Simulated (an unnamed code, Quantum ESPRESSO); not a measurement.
# BP (P6_3mc): what goes wrong in a phonon run, part 2 of 2

What do faulty inputs do to a phonon run on BP (P6_3mc)?

Quantum ESPRESSO 7.5; DFT LDA, scalar-relativistic, plane waves, JTH PAW pseudopotentials.

So far. Step 2 (Self-consistent run for the response): The cell stands at -0.015 GPa, close enough for phonons.

## 3. Zone-centre response (continued)

Born charge (rows field, columns displacement), before the sum rule (e), principal values of the symmetric part by kind of site:

| atom | atoms with these values | low | middle | high | mean |
| --- | --- | --- | --- | --- | --- |
| B1 | 2 | -0.6684 | -0.6684 | -0.6489 | -0.6619 |
| P3 | 2 | 0.6340 | 0.6340 | 0.6689 | 0.6456 |

In full for P3:

```
0.6340 0.0000 0.0000
0.0000 0.6340 0.0000
0.0000 0.0000 0.6689
```

High-frequency dielectric tensor:

```
9.15 0.00 0.00
0.00 9.15 0.00
0.00 0.00 9.39
```

The acoustic modes at Γ come out as far as 0.5 cm⁻¹ from zero, where they should vanish, a small numerical error; the Born charges miss their sum rule by 0.069 e, too much: mesh or cutoff is short for the field response.

## 4. Linear response at Γ: too few response iterations

A fault is put into the input on purpose.

It starts from a fresh copy of the ground state of step 2.

ph.in

```
phonons
 &inputph
    prefix='x',
    outdir='./tmp',
    fildyn='b.dyn',
    tr2_ph=1.0d-18,
    epsil=.true.,
    niter_ph=3,
 /
0.000000000 0.000000000 0.000000000
```

Run with:

```
> OMP_NUM_THREADS=1 mpirun -n 4 ph.x -nk 4 -in ph.in > ph.out
```

What it wrote:

```text
[banners, grids, parts of the stress and lines that vanish by symmetry left out]
[banner, memory and clock lines left out]
Program PHONON v.7.5

[...]
Exchange-correlation= PW
                           (   1   4   0   0   0   0   0)
[...]
kinetic-energy cut-off    =      40.0000  Ry
     charge density cut-off    =     200.0000  Ry
     convergence threshold     =      1.0E-18
[...]
Exchange-correlation= PW
                           (   1   4   0   0   0   0   0)
[...]
q = (   0.0000000   0.0000000   0.0000000 )
     13 Sym.Ops. (with q -> -q+G )
     G cutoff =  180.3336  (  14547 G-vectors)     FFT grid: ( 27, 27, 48)
     G cutoff =  144.2669  (  10347 G-vectors)  smooth grid: ( 25, 25, 40)
     number of k points=    36
[...]
Mode symmetry, C_6v (6mm)  point group:
[...]
Dielectric constant
[...]
End of electric fields calculation
```

The run ended with an error.

The fault: too few response iterations.

The loop was cut before tr2_ph was met; niter_ph has to be raised, or the run recovered.

## 5. Linear response at Γ: Raman tensors where ph.x has none

A fault is put into the input on purpose.

It starts from a fresh copy of the ground state of step 2.

ph.in: that of step 4 with these lines changed.

```diff
@@ -7,3 +7,3 @@
     epsil=.true.,
-    niter_ph=3,
+    lraman=.true.,
  /
```

What it wrote:

```text
[banner, memory and clock lines left out]
Program PHONON v.7.5

     ./tmp/x.save/

     file B.upf: wavefunction(s)  2S 0S 2P 0P renormalized
     file P.upf: wavefunction(s)  0S 0P renormalized

     IMPORTANT: XC functional enforced from input :
     Exchange-correlation= PW
                           (   1   4   0   0   0   0   0)
     Any further DFT definition will be discarded
     Please, verify this is what you really want

     G-vector sticks info

     Check: negative core charge=   -0.000002

     negative rho (up, down):  1.416E-03 0.000E+00
     Reading collected, re-writing distributed wavefunctions in ./tmp/
[abort message of the MPI launcher left out]

 %%%%%%%%%%%%%%%%%%%%%%%%%%%%%%%%%%%%%%%%%%%%%%%%%%%%%%%%%%%%%%%%%%%%%%%%%%%%%%
     Error in routine phq_readin (1):
     The phonon code with paw and raman or elop is not yet available
 %%%%%%%%%%%%%%%%%%%%%%%%%%%%%%%%%%%%%%%%%%%%%%%%%%%%%%%%%%%%%%%%%%%%%%%%%%%%%%

     stopping ...
[abort message of the MPI launcher left out]
```

The program refused the input: “Error in routine phq_readin (1)”.

The fault: Raman tensors where ph.x has none.

ph.x has third-order response for LDA, norm-conserving files and insulators alone.

## 6. What came out

| Quantity | Value |
| --- | --- |
| Too few response iterations (ph.x) | stopped with an error |
| Raman tensors where ph.x has none (ph.x) | refused: Error in routine phq_readin (1) |

What this shows: An error message ends the chain for Raman tensors where ph.x has none. With too few response iterations the run ends without a converged result.

[Host names and launcher messages were left out of these logs when they were recorded.]

[Logs are printed without paths, hosts, clocks, repeated set-up lines and the standing remarks that a program may print on its own settings, such as how far it seeks lower states.]

[Hosts, paths, dates, database ids (printed as entryN), source tags and the programs' standing remarks are cut or masked in the printed files.]
